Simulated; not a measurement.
# P_i (6-fold void) in BP (F-43m), charge +1, part 2 of 2

Aim: the structure, spin and electronic states of P_i (6-fold void) in BP (F-43m) with charge +1. The model is a cell of 54 host atoms with 1 P put in.

Plane-wave PAW DFT, r2SCAN; relaxation and single points of a defect supercell at fixed charge in a uniform background.

So far. Step 2 (Relaxing the atoms, r2SCAN): Among the bonds that opened: P38–B45 1.96 to 2.73 Å; P38–B3 1.96 to 3.10 Å.

### Step 3. Single point on the relaxed structure

Level of this step: plane-wave PAW DFT, r2SCAN; single point of a charged defect supercell on the structure relaxed with r2SCAN; PAW set soft_1.

This run also reports how far each state near the gap is spread, and the spin density at the nuclei.

Contents of qp1_M2.point/input.yaml:

```yaml
crystal:
  checkpoint: "../qp1_M2.relax.run"
  host: checkpoint
total_charge: 1
basis:
  ecutwfc: 500
  xc_grid: 2
hamiltonian:
  xc: r2scan
  pseudopotentials: { kind: paw, paw: { folder: soft_1 } }
kpoints:
  mp_grid: { grid: [2, 2, 2], shift: [0.5, 0.5, 0.5] }
magnetization:
  spin_polarized: true
  initial_magnetization: 2
  spin_locking: { lock_magnetization: hard }
scf:
  occupations: { method: fixed }
  max_iter: 100
output:
  forces: true
  eigenvalues: true
  charged_corrections:
    epsilon: 9.31
    static_epsilon: 9.42
    defect_position: [0.791667, 0.125, 0.291667]
  eigenstates: { localisation: true }
  populations: true
  efg: {}
  band_densities: [{ bands: [v1, v1] }, { bands: [c1, c1] }]
  write_density: true
  write_potential: true
  volumetric_format: npy
checkpoint:
  read: "../qp1_M2.relax.run"
  write: "../qp1_M2.point.run"
  compress: false
  write_wavefunctions: false
  write_every: 100000
```

Run with:

```
$ dft run input.yaml --threads 4 --pin off --max-ram 7536MiB --backend cpu --events-out ev --progress --plain --runs-dir out
```

Numbers of over 12 decimals in the logs are rounded to 6 here.

Output:

```text
[...]
crystal.checkpoint: the structure is that of <dir>, a `relax` run, at its step 15: its result, under r2scan at a charge of 1 e; 55 atoms read, 0 with a starting moment; crystal.structure_sha256 for this input is
[...]
Crystal: 55 atoms, lattice volume = 630.129 Å³
Basis set: ecut = 500 eV, 16049 PW (Γ), exchange–correlation on 144×144×144 points (8 copies of the dense FFT grid, shifted against one another)
Bands: 166, of which v1, the nominal top of the filled ones, is band 110 counted from 1 (109 counted from 0)
Symmetry: 1 space group operations
[...]
k-points: 4 of 8 (time reversal used)
[...]
Stability of the state it starts from, as read at its close in the collinear treatment: not read, because the mixer in use, unlike msr1, does not test its closes by its own steps (another_mixer); its run was given moments
Starting moments: Σ|m| = 2 μB on 55 of 55 sites; this step starts from the density that it was given
[...]
SCF iter   1: F=—  HF=-25511.223076 eV  |F-HF|=—  |Δ(HF+E_count)|=         —  Δρ=8.59e-7 (↑8.48e-7 ↓8.59e-7)  dr2=1.13e-8  dr2_τ=3.29e-11  dr2_m=1.72e-11  M=2.000 μB ∫|m|=2.142 μB  β_m=1.20  ethr=1.63e-11  ⟨swp⟩=3.5  Hψ=3118  notcnv=0
[...]
SCF iter   2: F=-25511.223076 eV  HF=-25511.223076 eV  |F-HF|=3.46e-9  |Δ(HF+E_count)|=   2.59e-9  Δρ=6.57e-7 (↑6.53e-7 ↓6.57e-7)  dr2=6.80e-9  dr2_τ=1.53e-11  dr2_m=1.09e-12  M=2.000 μB ∫|m|=2.142 μB  ethr=5.16e-12  ⟨swp⟩=7.8  Hψ=5806  notcnv=0
SCF 1 converged in 2 iterations: F = -25511.223076 eV  dr2 = 6.80e-9
[...]
this state was not tested for a lower state beside it, because the mixer in use, unlike msr1, does not test its closes by its own steps (another_mixer; see scf.mixing.algorithm and scf.lower_state_search)
SCF converged after 2 iterations
Magnetization: 2.0000 μB (111.0000 up, 109.0000 down)
Absolute magnetization: 2.1462 μB (∫|ρ↑−ρ↓|, with the PAW one-centre terms)
[...]
Per-site moments (μB) at R_I (Å): [(0.00418764, 0.806749), (0.016657, 0.787710), (0.049886, 0.756988), [... 52 left out ...]
Free energy (F): -25511.223076 eV
[...]
Internal energy: -25511.223076 eV  (E = F + TS)
E sigma→0 (E₀):  -25511.223076 eV
Fermi energy:    9.748432 (↑ 9.748432, ↓ 9.238919) eV
[...]
--- Forces (eV/Å), atoms counted from 1 ---
  atom   1  B     -0.00110352    -0.00090066     0.00019995
  atom   2  P     -0.00022553     0.00360363     0.00449253
  atom   3  B      0.00358785    -0.00242485    -0.00042195
  [... 16 atoms left out ...]
  atom  20  P     -0.00510954     0.00451170    -0.00174766
  [... 17 atoms left out ...]
  atom  38  P      0.01213665     0.00581977     0.00905423
  atom  39  B     -0.00046225    -0.00143137    -0.00257117
  [... 2 atoms left out ...]
  atom  42  P     -0.00031260    -0.00268035     0.00365051
  atom  43  B     -0.00051639    -0.00152672     0.00093554
  [... 1 atom left out ...]
  atom  45  B      0.00584751     0.00360604     0.00560695
  [... 4 atoms left out ...]
  atom  50  P     -0.00112840     0.00078254    -0.00231630
  [... 4 atoms left out ...]
  atom  55  P     -0.01371153    -0.00465794    -0.01103197
  max |Σ_I F_I| component: 1.82e-3 eV/Å
--- PAW observables at the nuclei: V_zz in 10²¹ V/m², potentials from the cell's mean, atoms counted from 1 ---
  atom   1  B  V_zz =    -0.155671   η = 0.2800   by run symmetry: allowed
            electrostatic potential = -326.084290 V   contact ρ = 485.040744 e/Å³   contact ρ_s (e/Å³): all electrons +0.035480, valence +0.035513
  [... 2 lines on atoms farther from the defect left out ...]
  atom   3  B  V_zz =    +0.372369   η = 0.8790   by run symmetry: allowed
[...]
atom  20  P  V_zz =    -1.898803   η = 0.7482   by run symmetry: allowed
[...]
atom  38  P  V_zz =    +4.697455   η = 0.7114   by run symmetry: allowed
[...]
atom  39  B  V_zz =    -0.189606   η = 0.8395   by run symmetry: allowed
[...]
atom  42  P  V_zz =    +1.337267   η = 0.1577   by run symmetry: allowed
[...]
atom  43  B  V_zz =    -0.153281   η = 0.3789   by run symmetry: allowed
[...]
atom  45  B  V_zz =    +0.522817   η = 0.8475   by run symmetry: allowed
[...]
atom  50  P  V_zz =    -2.208328   η = 0.6691   by run symmetry: allowed
[...]
atom  55  P  V_zz =    +4.986822   η = 0.6099   by run symmetry: allowed
[...]
--- Charged-cell corrections in eV (Makov–Payne, q = +1.000 e, ε = 9.310 of the electrons, 9.420 with the ions) ---
[...]
E_corr1          = +0.260537  (monopole, q²α_M/2εL)
  F Makov-Payne    = n/a  (the rows are of the electrons' constant alone; dft place-levels tells what screens the charge)
[...]
--- Band table (eV; the first three rows and the last of 8) ---
[...]
[... further k-points left out ...]
--- Löwdin populations: 55 sites ---
  site symbol       q [e]    m [muB]
     0      B      3.6269     0.0071
     1      P      4.2380     0.0303
     2      B      3.6517     0.0807
  [... 16 atoms left out ...]
    19      P      4.2406     0.0166
  [... 17 atoms left out ...]
    37      P      4.4157     0.5638
    38      B      3.6359     0.0106
  [... 2 atoms left out ...]
    41      P      4.3068    -0.0067
    42      B      3.6268     0.0094
  [... 1 atom left out ...]
    44      B      3.6234     0.0531
  [... 4 atoms left out ...]
    49      P      4.2434     0.0103
  [... 4 atoms left out ...]
    54      P      4.4180     0.5671
  spilling = 0.009169 (of n_electrons = 220.000000)
--- Band densities, each state counted as filled ---
  window                                       electrons  max residual (eV)  cut levels
  bands: [v1, v1]                    1.000000 + 1.000000             1.8e-5           0
  bands: [c1, c1]                    1.000000 + 1.000000             1.9e-5           0
```

Wall time 28 s (4 threads of Intel Xeon 6975P-C (Granite Rapids), shared host); peak memory 3 GiB; 1.7 min of CPU time.

States next to the filling edge at the first k-point, on the run's own zero (eigenstates.tsv). The participation number counts the atoms that a state is spread over, of 55; bands count from 0.

```csv
spin,band,energy (eV),occupation,participation,largest share on,share
down,103,8.222,1.00,50.7,B15,0.03
down,104,8.329,1.00,46.5,P55,0.05
down,105,8.339,1.00,49.5,P48,0.04
down,106,8.538,1.00,36.4,P55,0.09
down,107,9.129,1.00,51.0,P38,0.03
down,108,9.239,1.00,53.6,B15,0.03
down,109,9.864,0.00,14.3,P38,0.18
down,110,10.061,0.00,12.9,P55,0.19
down,111,11.076,0.00,40.9,P55,0.07
down,112,11.367,0.00,46.8,B7,0.04
down,113,11.471,0.00,50.6,P8,0.03
up,105,8.275,1.00,51.0,P12,0.03
up,106,8.380,1.00,49.4,P55,0.05
up,107,8.742,1.00,15.9,P38,0.20
up,108,8.989,1.00,22.7,P55,0.15
up,109,9.271,1.00,47.2,P38,0.06
up,110,9.295,1.00,48.6,P55,0.05
up,111,11.001,0.00,36.9,P55,0.08
up,112,11.322,0.00,45.6,B7,0.05
up,113,11.420,0.00,51.0,P8,0.03
up,114,11.502,0.00,50.9,P46,0.03
up,115,11.641,0.00,48.4,P38,0.04
```

Under r2SCAN at the first k-point of a 2×2×2 shifted mesh, the highest filled state is spin up, spread over 49 of 55 atoms, and the lowest empty one, 0.57 eV above it, is spin down, spread over 14 of 55 atoms.

Löwdin populations of the atoms near the centre, and their excess over far atoms of the same element, which can also hold differences between inequivalent host sites (the log counts sites from 0):

```csv
atom,distance from the centre (Å),electrons,excess
P55,0.85,4.418,0.148
B45,1.95,3.623,-0.004
B39,1.96,3.636,0.008
P50,1.99,4.243,-0.027
P20,2.00,4.241,-0.030
B3,2.00,3.652,0.024
P38,2.75,4.416,0.146
P42,2.90,4.307,0.037
```

The largest moments in the atoms' spheres: P38 0.17, P55 0.17, B3 0.05, B9 0.05, B45 0.04, B7 0.04 μB.

Contact couplings A = (2/3) μ0 ge μB gN μN ρs / (2S h), for each element's most abundant magnetic isotope:

```csv
atom,isotope,distance from the centre (Å),contact spin density (e/Å³),A (MHz)
P38,31P,2.75,2.79,373.9
P55,31P,0.85,2.76,370.5
P20,31P,2.00,0.402,53.9
P50,31P,1.99,0.339,45.5
P48,31P,4.45,0.318,42.6
P26,31P,3.66,0.315,42.3
P44,31P,4.84,0.287,38.5
P42,31P,2.90,0.271,36.4
P22,31P,3.01,0.244,32.8
P6,31P,4.42,0.239,32.1
```

Spin density in the ab plane at fractional z = 0.292, through the centre, with atoms of P and B within 0.45 Å of it.

Values in e/Å³, 13 rows by 16 columns, each cell a mean:
```
 0.029  0.009  0.001 -0.001  0.000  0.001  0.001  0.001  0.001  0.000  0.000  0.003  0.006  0.006  0.009  0.027
 0.013  0.004 -0.001  0.000  0.000  0.000  0.000  0.001  0.001  0.000  0.000  0.000  0.001  0.002  0.004  0.013
 0.005  0.001  0.001  0.002  0.001 -0.001  0.000  0.000  0.000  0.000  0.000  0.000  0.000  0.001  0.009  0.017
 0.020  0.005  0.001  0.001  0.002  0.002  0.008  0.003  0.000  0.001  0.002  0.001  0.000  0.001  0.008  0.021
 0.022  0.005  0.000  0.000  0.000  0.004  0.021  0.012  0.000  0.001  0.004  0.003  0.001  0.001  0.009  0.024
 0.010  0.007  0.002  0.000 -0.001  0.000  0.005  0.004 -0.002  0.003  0.002  0.000  0.001  0.002  0.005  0.007
 0.011  0.002  0.001  0.001  0.000  0.000  0.001  0.000  0.000  0.014  0.004 -0.002  0.010  0.007  0.004  0.025
 0.023  0.006  0.002  0.003  0.005  0.003  0.005  0.000  0.001  0.011  0.017  0.000  0.021  0.044  0.014  0.022
 0.033  0.009  0.016  0.005  0.011  0.010  0.021  0.010  0.006  0.021  0.028  0.014  0.004  0.030  0.013  0.028
 0.024  0.005  0.020  0.017  0.005  0.010  0.011  0.015  0.006  0.022  0.011  0.006  0.010  0.015  0.015  0.015
 0.008  0.002  0.002  0.006  0.001  0.007  0.004  0.002  0.001  0.006  0.001  0.005  0.050  0.025  0.022  0.014
 0.006  0.001  0.000  0.001  0.001  0.002  0.002  0.000  0.000  0.003  0.004  0.001  0.034  0.055  0.020  0.016
 0.035  0.009  0.001  0.001  0.002  0.002  0.000  0.000  0.000  0.000  0.004  0.005  0.001  0.003  0.002  0.028
```
Columns run along a (9.6 Å), rows up along b (9.6 Å). Atoms in or near the plane, at fractional coordinates: P at (0.26, 0.25), P at (0.25, 0.58), B at (0.01, 0.34), P at (0.25, 0.91), B at (0.00, 0.66), P at (0.57, 0.25), B at (0.33, 0.00), P at (0.59, 0.58), B at (0.33, 0.33), P at (0.58, 0.91), B at (0.34, 0.66), B at (0.66, 0.99), P at (0.92, 0.59), P at (0.92, 0.90) and more.

Valence density in the ab plane at fractional z = 0.292, through the centre, with atoms of P and B within 0.45 Å of it. It is the smooth field of the valence electrons, not physical close to the nuclei.

Values in units of 1e-1 e/Å³, 13 rows by 16 columns, each cell a mean:
```
6.8 7.3 8.3 6.1 8.2 7.2 6.5 8.1 6.8 7.4 8.0 6.3 7.4 7.6 6.4 8.2
5.2 3.4 5.1 5.7 6.0 5.5 2.7 3.7 5.8 5.2 6.5 3.4 3.2 5.9 4.6 7.0
4.8 1.5 1.3 3.8 7.9 6.2 2.0 1.0 2.7 7.0 7.5 3.0 1.1 2.0 6.0 8.9
6.8 3.7 2.2 2.8 5.7 6.9 4.6 2.3 2.2 4.5 7.1 5.5 3.1 2.5 4.1 7.4
7.1 7.5 7.5 6.2 7.9 7.2 7.1 7.4 6.3 7.0 7.6 6.7 7.6 7.3 6.8 8.9
5.4 4.0 6.4 5.4 6.0 6.2 3.8 5.3 6.5 4.9 7.2 4.4 4.2 6.7 4.6 7.1
5.0 1.6 1.8 5.0 8.1 5.7 1.9 1.4 4.0 7.4 6.8 2.9 1.4 2.4 5.6 8.4
7.0 3.6 1.7 2.7 6.4 6.9 3.3 1.5 2.4 5.7 6.8 3.3 1.6 2.3 4.2 7.3
7.7 7.6 6.5 5.6 7.4 7.2 7.3 6.2 5.6 7.1 6.7 5.4 3.6 4.1 5.8 8.1
4.6 4.8 7.6 6.1 7.2 7.4 5.8 8.2 6.0 6.8 7.1 6.7 7.9 7.1 7.2 5.4
1.7 1.1 2.5 5.5 7.0 5.7 2.4 2.7 5.3 6.7 6.1 4.1 6.4 2.9 6.1 4.5
2.4 0.9 0.9 2.8 7.1 6.8 2.6 1.1 2.3 6.2 7.2 3.5 3.3 5.3 7.6 6.9
5.7 4.0 3.2 3.9 6.1 6.7 5.8 3.9 3.4 5.2 6.8 5.9 4.2 3.9 5.8 7.3
```
Columns run along a (9.6 Å), rows up along b (9.6 Å). Atoms in or near the plane, at fractional coordinates: P at (0.26, 0.25), P at (0.25, 0.58), B at (0.01, 0.34), P at (0.25, 0.91), B at (0.00, 0.66), P at (0.57, 0.25), B at (0.33, 0.00), P at (0.59, 0.58), B at (0.33, 0.33), P at (0.58, 0.91), B at (0.34, 0.66), B at (0.66, 0.99), P at (0.92, 0.59), P at (0.92, 0.90) and more.

Electrostatic potential energy in the ab plane at fractional z = 0.292, through the centre, with atoms of P and B within 0.45 Å of it. With pseudopotentials it is smooth inside the atoms' cores, unlike the true potential.

Values in eV, 13 rows by 16 columns, each cell a mean:
```
-13  -4  -9 -29 -14  -6  -6  -2 -26 -20  -5 -10   2 -17 -23  -5
  4   8   1 -28 -34  -4   9   7 -20 -36 -15   8   9 -11 -37 -27
  5  11  11   5  -5   2  10  12   8  -4  -2   8  11   9  -3 -10
-12   7  10   9  -1 -17   0  10  10   5 -14  -6   8   8   7  -7
-19  -5  -4 -17  -5 -16 -15   1 -13  -8 -10 -20   0 -14 -19  -7
  3   7  -3 -35 -33  -2   7   4 -26 -37 -13   5   7 -12 -37 -26
  4  11  10  -3 -16  -2  10  11   2 -17 -11   7  11   8  -5 -11
-10   6  11   9  -1  -5   8  11  10   2  -1   8  11   8   6  -3
-21 -10   2  -3  -4 -24 -10   1  -4  -1 -15  -3   8   5  -3  -4
  6   5  -5 -35 -26  -2   2  -6 -35 -28  -2   2 -11 -15  -2   2
 11  11   8 -14 -28  -7   9   8 -14 -29  -9   6 -20 -39 -28   4
 10  12  12   9   1   1   9  11  10   3   1   8   4 -19 -26  -1
 -8   6   7   6  -3 -25  -6   7   6   3 -20 -13   7   5   3  -3
```
Columns run along a (9.6 Å; values clipped at the 3rd and 97th percentile), rows up along b (9.6 Å). Atoms in or near the plane, at fractional coordinates: P at (0.26, 0.25), P at (0.25, 0.58), B at (0.01, 0.34), P at (0.25, 0.91), B at (0.00, 0.66), P at (0.57, 0.25), B at (0.33, 0.00), P at (0.59, 0.58), B at (0.33, 0.33), P at (0.58, 0.91), B at (0.34, 0.66), B at (0.66, 0.99), P at (0.92, 0.59), P at (0.92, 0.90) and more.

### Step 4. Results

```
charge                                                                 : +1
total moment                                                           : 2.00 μB, locked in the input
energy over the lowest state of this charge, uncorrected               : 0.31 eV
energy gained in the first finished relaxation of this state as set up : 6.51 eV, from the start as set up
largest displacement from the places given at the start                : 0.96 Å
neighbours of P55                                                      : B 1.84, B 1.87, P 1.96, P 2.52, P 2.57, B 2.75, B 2.80 Å
highest filled state at the first k-point                              : spin up, spread over 49 of 55 atoms
lowest empty state at the first k-point                                : 0.57 eV above it, spin down, spread over 14 of 55 atoms
largest contact hyperfine coupling                                     : 374 MHz (31P, P38)
```

What this shows: At charge +1 the cell relaxes by 6.51 eV from its start (a figure that depends in part on that start) in its first finished relaxation; after the last one (r2SCAN) atoms stand up to 0.96 Å from the places given at the start; at the first k-point the highest filled state is spread over 49 of 55 atoms and the lowest empty one lies 0.57 eV above it. Another run of this charge, with another spin or start, lies 0.31 eV lower under r2SCAN at a 2×2×2 shifted mesh, so this is not the ground state. The energy fell by 6.507 eV from the randomly displaced start; against the sites as typed, P38 ends farthest off, by 0.96 Å, once the mean shift is taken out. P55 ends 0.85 Å from where it was put, so the defect's name tells the start alone. What this leaves open: r2SCAN makes the gap too small and tends to spread out bound carriers.

[Logs are printed without paths, hosts, clocks, repeated set-up lines and the standing remarks that a program may print on its own settings, such as how far it seeks lower states.]

[Hosts, paths, dates, database ids (printed as entryN), source tags and the programs' standing remarks are cut or masked in the printed files.]

[A defect's name tells the site on which it was built; relaxed atoms can leave that site.]

[For some hosts the program warned that the k-mesh of the response run may be too coarse for force constants and the static dielectric constant; such warnings are not shown here.]
